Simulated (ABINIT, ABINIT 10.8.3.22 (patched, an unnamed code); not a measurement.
# BN (P6_3/mmc): G0W0 on several meshes in ABINIT

Aim: the GW shift of BN (P6_3/mmc) against the k mesh.

Calculated with ABINIT 10.8.3.22 (patched build); PBE and many-body steps on it, plane waves.

The database entry behind the starting cell differs from later determinations by our own check (about 0.3 % short, minor phase), so it need not match the best structure at ambient conditions.

### 1. Starting point

The structure is hexagonal, space group P6_3/mmc (No. 194). Conventional cell: a = 2.498 Å, b = 2.498 Å, c = 6.636 Å, α = 90.00°, β = 90.00°, γ = 120.00°. Nearest to B lie 3 N at 1.44 Å. Nearest to N lie 3 B at 1.44 Å. Farther neighbours and most contacts between anions are not listed.

The cell and positions come from the Crystallography Open Database and are kept as given unless a step says otherwise.

### 2. Empty states on the mesh, 3×3×2 mesh, 72 bands

This step: ABINIT 10.8.3.22 (patched build); DFT, PBE, plane waves, norm-conserving pseudopotentials.

The sums over transitions need many empty states on a uniform mesh; this step solves for them.

File run.abi:

```
acell 3*1.0 Angstrom
rprim 
  2.498240000029 -0.000000000007 0.000000000000
  -1.249120000009 2.163539304779 0.000000000000
  0.000000000000 0.000000000000 6.635700000000
ntypat 2
znucl 5 7
natom 4
typat 1 1 2 2
xred 
  0.333333333333 0.666666666667 0.250000000000
  0.666666666667 0.333333333333 0.750000000000
  0.333333333333 0.666666666667 0.750000000000
  0.666666666667 0.333333333333 0.250000000000
pp_dirpath "pseudos"
pseudos "B.upf, N.upf"
ecut 36
ngkpt 3 3 2
nshiftk 1
shiftk 0 0 0
kptopt 1
chksymbreak 0
iscf -2
irdden 1
istwfk *1
nband 72
nbdbuf 6
tolwfr 1e-09
nstep 60
prtvol 0
indata_prefix "in"
outdata_prefix "out"
tmpdata_prefix "tmp"
```

The run is started by

```
$ abinit run.abi > log
```

Numbers of over 12 decimals in the logs are rounded to 6 here.

Output:

```text
.Version 10.8.3.22 of ABINIT. v10.8.2 released Aug 2026.

 Symmetries : space group P6_3/m m c (#194); Bravais hP (primitive hexag.)
[... echo of the input left out ...]
== DATASET  1 ==================================================================
-   mpi_nproc: 1, omp_nthreads: -1 (-1 if OMP is not activated)

--- !DatasetInfo
iteration_state: {dtset: 1, }
dimensions: {natom: 4, nkpt: 6, mband: 72, nsppol: 1, nspinor: 1, nspden: 1, mpw: 2505, }
cutoff_energies: {ecut:  36.0, pawecutdg:  -1.0, }
[...]
2.62449    2.64555    2.66459    2.66459    2.77083    2.79963    2.79963    2.85458
   2.85857    2.85857    2.87594    2.87594    2.93560    2.93561    2.98495    2.98936
 prteigrs : prtvol=0 or 1, do not print more k-points.

== END DATASET(S) ==============================================================
================================================================================

 -outvars: echo values of variables after computation  --------
            nband          72
             nkpt           6
          spgroup         194
 [... the other variables as echoed above ...]

 Calculation completed.
```

Run time: 18 s. Hardware: 1 MPI rank of Arm Neoverse V2, shared host; peak memory 0.07 GiB.

This step gave:

| Quantity | Value |
| --- | --- |
| gap | 4.687 eV |
| k of the valence top | 0.3333, 0.3333, 0.5 |
| k of the conduction bottom | 0.3333, 0.3333, 0.5 |
| least direct gap | 4.687 eV |
| k points computed | 6 |
| lowest point of the top converged band, above the valence top | 70.0769 eV |

On this mesh the gap is 4.687 eV.

The density comes from a self-consistent run that is not shown.

### 3. Screening, 3×3×2 mesh, 31 bands, screening to 114.3 eV

The RPA dielectric matrix is built and inverted for each q.

This step: RPA screening on PBE, plane waves, norm-conserving pseudopotentials.

Changes to run.abi since step 2:

```diff
@@ -22,10 +22,11 @@
 chksymbreak 0
-iscf -2
-irdden 1
 istwfk *1
-nband 72
-nbdbuf 6
-tolwfr 1e-09
-nstep 60
-prtvol 0
+occopt 1
+irdwfk 1
+optdriver 3
+nband 31
+ecuteps 4.2
+inclvkb 2
+awtr 1
+symchi 1
 indata_prefix "in"
```

The run is started by

```
$ abinit run.abi > log
```

Output:

```text
.Version 10.8.3.22 of ABINIT. v10.8.2 released Aug 2026.

 Symmetries : space group P6_3/m m c (#194); Bravais hP (primitive hexag.)
[... echo of the input left out ...]
== DATASET  1 ==================================================================
-   mpi_nproc: 1, omp_nthreads: -1 (-1 if OMP is not activated)

--- !DatasetInfo
iteration_state: {dtset: 1, }
dimensions: {natom: 4, nkpt: 6, mband: 31, nsppol: 1, nspinor: 1, nspden: 1, mpw: 2505, }
cutoff_energies: {ecut:  36.0, pawecutdg:  -1.0, }
electrons: {nelect:   1.60000000E+01, charge:   0.00000000E+00, occopt:   1.00000000E+00, tsmear:   1.00000000E-02, }

 SCREENING: Calculation of the susceptibility and dielectric matrices

 Based on a program developped by R.W. Godby, V. Olevano, G. Onida, and L. Reining.
 Incorporated in ABINIT by V. Olevano, G.-M. Rignanese, and M. Torrent.
.Using double precision arithmetic ; gwpc =  8

[... cell and pseudopotentials left out ...]
--------------------------------------------------------------------------------

 ==== K-mesh for the wavefunctions ====
 Number of points in the irreducible wedge :     6
[... list of points left out ...]
 Together with 24 symmetry operations and time-reversal symmetry
 yields    18 points in the full Brillouin Zone.

 ==== Q-mesh for the screening function ====
 Number of points in the irreducible wedge :     6
[... list of points left out ...]
 Together with 24 symmetry operations and time-reversal symmetry
 yields    18 points in the full Brillouin Zone.

 setmesh: FFT mesh size selected  =    18x   18x   48
          total number of points  =        15552

 vcoul_init : cutoff-mode = AUXILIARY_FUNCTION
 q-points for optical limit:   1
     1)      0.000010    0.000020    0.000030

- screening: taking advantage of time-reversal symmetry
- Maximum band index for partially occupied states nbvw = 8
- Remaining bands to be divided among processors   nbcw = 23
- Number of bands treated by each node ~23

 Number of electrons calculated from density =   16.0000; Expected =   16.0000
 average of density, n =  0.066106
 r_s =    1.5342
 omega_plasma =   24.8013 [eV]

 calculating chi0 at frequencies [eV] :
  1    0.000000E+00    0.000000E+00
  2    0.000000E+00    2.480130E+01

--------------------------------------------------------------------------------
  q-point number  1        q = ( 0.000000, 0.000000, 0.000000) [r.l.u.]
--------------------------------------------------------------------------------
[... chi0 elements left out ...]
 For q-point:  0.000010 0.000020 0.000030
  dielectric constant =   4.7543
  dielectric constant without local fields =   5.0694

  Average fulfillment of the sum rule on Im[epsilon] for q-point    1 :     53.10  [%]
[... wings left out ...]
  q-point number  2        q = ( 0.333333, 0.000000, 0.000000) [r.l.u.]
--------------------------------------------------------------------------------
[... chi0 elements left out ...]
  Average fulfillment of the sum rule on Im[epsilon] for q-point    2 :     55.89  [%]

 [... 4 further q-points ...]
```

It took 3.7 s on 1 MPI rank; peak memory 0.11 GiB.

Numbers from this step:

| Item | Value |
| --- | --- |
| ε∞ with local fields, on this mesh, along the program's q direction | 4.754 |
| the same without local fields | 5.069 |
| plasma frequency | 24.80 eV |
| plane waves in the screening matrix | 95 |

Local fields lower ε∞ by 6 %. On a Γ-centred mesh this coarse the value itself is usually too large, while a short band sum pulls it down.

### 4. 3×3×2

The self-energy is evaluated for the states that the input lists, and the levels follow from it, in one-shot runs by the linearised quasiparticle equation.

This step: G0W0 on PBE, plane waves, norm-conserving pseudopotentials.

Changes to run.abi since step 3:

```diff
@@ -25,8 +25,17 @@
 irdwfk 1
-optdriver 3
+optdriver 4
 nband 31
+gwcalctyp 0
+ecutsigx 36
+symsigma 1
+nkptgw 2
+kptgw 
+  0.3333333333 0.3333333333 0.5000000000
+  0.0000000000 0.0000000000 0.0000000000
+bdgw 
+  7 10
+  7 10
 ecuteps 4.2
-inclvkb 2
-awtr 1
-symchi 1
+irdscr 1
+ppmodel 1
 indata_prefix "in"
```

The run is started by

```
$ abinit run.abi > log
```

Output:

```text
.Version 10.8.3.22 of ABINIT. v10.8.2 released Aug 2026.

 Symmetries : space group P6_3/m m c (#194); Bravais hP (primitive hexag.)
[... echo of the input left out ...]
== DATASET  1 ==================================================================
-   mpi_nproc: 1, omp_nthreads: -1 (-1 if OMP is not activated)

--- !DatasetInfo
iteration_state: {dtset: 1, }
dimensions: {natom: 4, nkpt: 6, mband: 31, nsppol: 1, nspinor: 1, nspden: 1, mpw: 2505, }
cutoff_energies: {ecut:  36.0, pawecutdg:  -1.0, }
electrons: {nelect:   1.60000000E+01, charge:   0.00000000E+00, occopt:   1.00000000E+00, tsmear:   1.00000000E-02, }

 SIGMA: Calculation of the GW corrections

 Based on a program developped by R.W. Godby, V. Olevano, G. Onida, and L. Reining.
 Incorporated in ABINIT by V. Olevano, G.-M. Rignanese, and M. Torrent.
.Using double precision arithmetic ; gwpc =  8

[... cell and pseudopotentials left out ...]
--------------------------------------------------------------------------------

 ==== K-mesh for the wavefunctions ====
 Number of points in the irreducible wedge :     6
[... list of points left out ...]
 Together with 24 symmetry operations and time-reversal symmetry
 yields    18 points in the full Brillouin Zone.

 ==== Q-mesh for screening function ====
 Number of points in the irreducible wedge :     6
[... list of points left out ...]
 Together with 24 symmetry operations and time-reversal symmetry
 yields    18 points in the full Brillouin Zone.

 vcoul_init : cutoff-mode = AUXILIARY_FUNCTION
 q-points for optical limit:   1
     1)      0.000010    0.000020    0.000030
 setmesh: FFT mesh size selected  =    24x   24x   72
          total number of points  =        41472

 Number of electrons calculated from density =   16.0000; Expected =   16.0000
 average of density, n =  0.066106
 r_s =    1.5342
 omega_plasma =   24.8013 [eV]

 === KS Band Gaps ===
  >>>> For spin  1
   Minimum direct gap =   4.6865 [eV], located at k-point      :   0.3333  0.3333  0.5000
   Fundamental gap    =   4.6865 [eV], Top of valence bands at :   0.3333  0.3333  0.5000
                                       Bottom of conduction at :   0.3333  0.3333  0.5000
 SIGMA fundamental parameters:
 PLASMON POLE MODEL  1
 number of plane-waves for SigmaX                 2481
 number of plane-waves for SigmaC and W             95
 number of plane-waves for wavefunctions          2481
 number of bands                                    31
 number of independent spin polarizations            1
 number of spinorial components                      1
 number of k-points in IBZ                           6
 number of q-points in IBZ                           6
 number of symmetry operations                      24
 number of k-points in BZ                           18
 number of q-points in BZ                           18
 number of frequencies for dSigma/dE                 9
 frequency step for dSigma/dE [eV]                0.25
 number of omega for Sigma on real axis              0
 max omega for Sigma on real axis  [eV]           0.00
 zcut for avoiding poles [eV]                     0.10

 EPSILON^-1 parameters (SCR file):
 dimension of the eps^-1 matrix on file             95
 dimension of the eps^-1 matrix used                95
 number of plane-waves for wavefunctions          2481
 number of bands                                    31
 number of q-points in IBZ                           6
 number of frequencies                               2
 number of real frequencies                          1
 number of imag frequencies                          1

 matrix elements of self-energy operator (all in [eV])

 Perturbative Calculation

--- !SelfEnergy_ee
iteration_state: {dtset: 1, }
kpoint     : [   0.333,    0.333,    0.500, ]
spin       : 1
KS_gap     :    4.686
QP_gap     :    6.270
Delta_QP_KS:    1.583
data: !SigmaeeData |
     Band     E0 <VxcDFT>   SigX SigC(E0)      Z dSigC/dE  Sig(E)    E-E0       E
        7   2.846 -16.653 -19.445   3.019   0.818  -0.222 -16.467   0.186   3.032
        8   2.846 -16.653 -19.445   3.019   0.818  -0.222 -16.467   0.186   3.032
        9   7.533 -10.898  -5.334  -3.470   0.845  -0.183  -9.128   1.769   9.302
       10   7.533 -10.898  -5.334  -3.470   0.845  -0.183  -9.128   1.769   9.302

--- !SelfEnergy_ee
iteration_state: {dtset: 1, }
kpoint     : [   0.000,    0.000,    0.000, ]
spin       : 1
KS_gap     :    6.597
QP_gap     :    7.444
Delta_QP_KS:    0.847
data: !SigmaeeData |
     Band     E0 <VxcDFT>   SigX SigC(E0)      Z dSigC/dE  Sig(E)    E-E0       E
        7   1.549 -18.475 -22.332   3.848   0.823  -0.215 -18.482  -0.007   1.542
        8   1.549 -18.475 -22.332   3.848   0.823  -0.215 -18.482  -0.007   1.542
        9   8.146  -8.633  -4.490  -3.173   0.866  -0.155  -7.793   0.840   8.986
       10  13.178 -13.714  -7.123  -3.831   0.813  -0.230 -11.470   2.245  15.423

== END DATASET(S) ==============================================================
================================================================================

 -outvars: echo values of variables after computation  --------
           etotal      0.0000000000E+00
            nband          31
             nkpt           6
          spgroup         194
 [... the other variables as echoed above ...]

 Calculation completed.
```

The job ended after 2.6 s (1 MPI rank; peak memory 0.12 GiB).

This step gave:

- G0W0 gap on the points computed: 5.954 eV
- starting gap on the mesh: 4.687 eV
- k of the valence top: 0.3333, 0.3333, 0.5
- k of the conduction bottom: 0, 0, 0
- Z at the valence top: 0.818
- Z at the conduction bottom: 0.866
- least direct G0W0 gap on the computed points: 6.27 eV

The gap on the mesh goes from 4.69 eV to 5.95 eV, a correction of +1.27 eV.

### 5. Empty states on the mesh, 3×3×1 mesh, 35 bands

This step: DFT, PBE, plane waves, norm-conserving pseudopotentials.

Changes to run.abi since step 4:

```diff
@@ -17,3 +17,3 @@
 ecut 36
-ngkpt 3 3 2
+ngkpt 3 3 1
 nshiftk 1
@@ -22,20 +22,10 @@
 chksymbreak 0
+iscf -2
+irdden 1
 istwfk *1
-occopt 1
-irdwfk 1
-optdriver 4
-nband 31
-gwcalctyp 0
-ecutsigx 36
-symsigma 1
-nkptgw 2
-kptgw 
-  0.3333333333 0.3333333333 0.5000000000
-  0.0000000000 0.0000000000 0.0000000000
-bdgw 
-  7 10
-  7 10
-ecuteps 4.2
-irdscr 1
-ppmodel 1
+nband 35
+nbdbuf 4
+tolwfr 1e-09
+nstep 60
+prtvol 0
 indata_prefix "in"
```

The run is started by

```
$ abinit run.abi > log
```

Output:

```text
.Version 10.8.3.22 of ABINIT. v10.8.2 released Aug 2026.

 Symmetries : space group P6_3/m m c (#194); Bravais hP (primitive hexag.)
[... echo of the input left out ...]
== DATASET  1 ==================================================================
-   mpi_nproc: 1, omp_nthreads: -1 (-1 if OMP is not activated)

--- !DatasetInfo
iteration_state: {dtset: 1, }
dimensions: {natom: 4, nkpt: 3, mband: 35, nsppol: 1, nspinor: 1, nspden: 1, mpw: 2505, }
cutoff_energies: {ecut:  36.0, pawecutdg:  -1.0, }
[...]
0.65534    0.71796    0.92530    1.03603    1.06734    1.15432    1.15432    1.17149
   1.25714    1.25714    1.28913    1.30239    1.30239    1.40495    1.40495    1.44609
   1.44609    1.45924    1.45924
 prteigrs : prtvol=0 or 1, do not print more k-points.

== END DATASET(S) ==============================================================
================================================================================

 -outvars: echo values of variables after computation  --------
            nband          35
             nkpt           3
          spgroup         194
 [... the other variables as echoed above ...]

 Calculation completed.
```

It took 4 s on 1 MPI rank; peak memory 0.06 GiB.

This step gave:

```
gap                                                           : 4.980 eV
k of the valence top                                          : 0.3333, 0.3333, 0
k of the conduction bottom                                    : 0.3333, 0.3333, 0
least direct gap                                              : 4.980 eV
k points computed                                             : 3
lowest point of the top converged band, above the valence top : 35.46 eV
```

On this mesh the gap is 4.980 eV.

### 6. Screening, 3×3×1 mesh, 31 bands, screening to 114.3 eV

This step: RPA screening on PBE, plane waves, norm-conserving pseudopotentials.

Changes to run.abi since step 5:

```diff
@@ -22,10 +22,11 @@
 chksymbreak 0
-iscf -2
-irdden 1
 istwfk *1
-nband 35
-nbdbuf 4
-tolwfr 1e-09
-nstep 60
-prtvol 0
+occopt 1
+irdwfk 1
+optdriver 3
+nband 31
+ecuteps 4.2
+inclvkb 2
+awtr 1
+symchi 1
 indata_prefix "in"
```

The run is started by

```
$ abinit run.abi > log
```

Output:

```text
.Version 10.8.3.22 of ABINIT. v10.8.2 released Aug 2026.

 Symmetries : space group P6_3/m m c (#194); Bravais hP (primitive hexag.)
[... echo of the input left out ...]
== DATASET  1 ==================================================================
-   mpi_nproc: 1, omp_nthreads: -1 (-1 if OMP is not activated)

--- !DatasetInfo
iteration_state: {dtset: 1, }
dimensions: {natom: 4, nkpt: 3, mband: 31, nsppol: 1, nspinor: 1, nspden: 1, mpw: 2505, }
cutoff_energies: {ecut:  36.0, pawecutdg:  -1.0, }
electrons: {nelect:   1.60000000E+01, charge:   0.00000000E+00, occopt:   1.00000000E+00, tsmear:   1.00000000E-02, }

 SCREENING: Calculation of the susceptibility and dielectric matrices

 Based on a program developped by R.W. Godby, V. Olevano, G. Onida, and L. Reining.
 Incorporated in ABINIT by V. Olevano, G.-M. Rignanese, and M. Torrent.
.Using double precision arithmetic ; gwpc =  8

[... cell and pseudopotentials left out ...]
--------------------------------------------------------------------------------

 ==== K-mesh for the wavefunctions ====
 Number of points in the irreducible wedge :     3
[... list of points left out ...]
 Together with 24 symmetry operations and time-reversal symmetry
 yields     9 points in the full Brillouin Zone.

 ==== Q-mesh for the screening function ====
 Number of points in the irreducible wedge :     3
[... list of points left out ...]
 Together with 24 symmetry operations and time-reversal symmetry
 yields     9 points in the full Brillouin Zone.

 setmesh: FFT mesh size selected  =    18x   18x   48
          total number of points  =        15552

 vcoul_init : cutoff-mode = AUXILIARY_FUNCTION
 q-points for optical limit:   1
     1)      0.000010    0.000020    0.000030

- screening: taking advantage of time-reversal symmetry
- Maximum band index for partially occupied states nbvw = 8
- Remaining bands to be divided among processors   nbcw = 23
- Number of bands treated by each node ~23

 Number of electrons calculated from density =   16.0000; Expected =   16.0000
 average of density, n =  0.066106
 r_s =    1.5342
 omega_plasma =   24.8013 [eV]

 calculating chi0 at frequencies [eV] :
  1    0.000000E+00    0.000000E+00
  2    0.000000E+00    2.480130E+01

--------------------------------------------------------------------------------
  q-point number  1        q = ( 0.000000, 0.000000, 0.000000) [r.l.u.]
--------------------------------------------------------------------------------
[... chi0 elements left out ...]
 For q-point:  0.000010 0.000020 0.000030
  dielectric constant =   4.5672
  dielectric constant without local fields =   4.8748

  Average fulfillment of the sum rule on Im[epsilon] for q-point    1 :     52.91  [%]
[... wings left out ...]
  q-point number  2        q = ( 0.333333, 0.000000, 0.000000) [r.l.u.]
--------------------------------------------------------------------------------
[... chi0 elements left out ...]
  Average fulfillment of the sum rule on Im[epsilon] for q-point    2 :     55.68  [%]

 [... 1 further q-points ...]
```

The job ended after 2.2 s (1 MPI rank; peak memory 0.08 GiB).

This step gave:

* ε∞ with local fields, on this mesh, along the program's q direction: 4.567
* the same without local fields: 4.875
* plasma frequency: 24.80 eV
* plane waves in the screening matrix: 95

(Part 1 of 2 ends here.)

[Paths, hosts, dates, memory and timing lines, banners, echoed tables and standing remarks are left out of the program output.]

[Logs are printed without paths, hosts, clocks, repeated set-up lines and the standing remarks that a program may print on its own settings, such as how far it seeks lower states.]

[Runs of the session that timed out or met a known fault of the program may be left out.]

[Hosts, paths, dates, database ids (printed as entryN), source tags and the programs' standing remarks are cut or masked in the printed files.]

[G0W0 gaps are taken among the corrected bands and points alone; a level outside them can change the order at an edge.]

[Where the unnamed code stands beside ABINIT at settings called matched, ABINIT's density can come from a denser mesh and the files from another edition; pairs whose starting gaps differed by over 0.03 eV were left out, so agreement reads better than it is.]
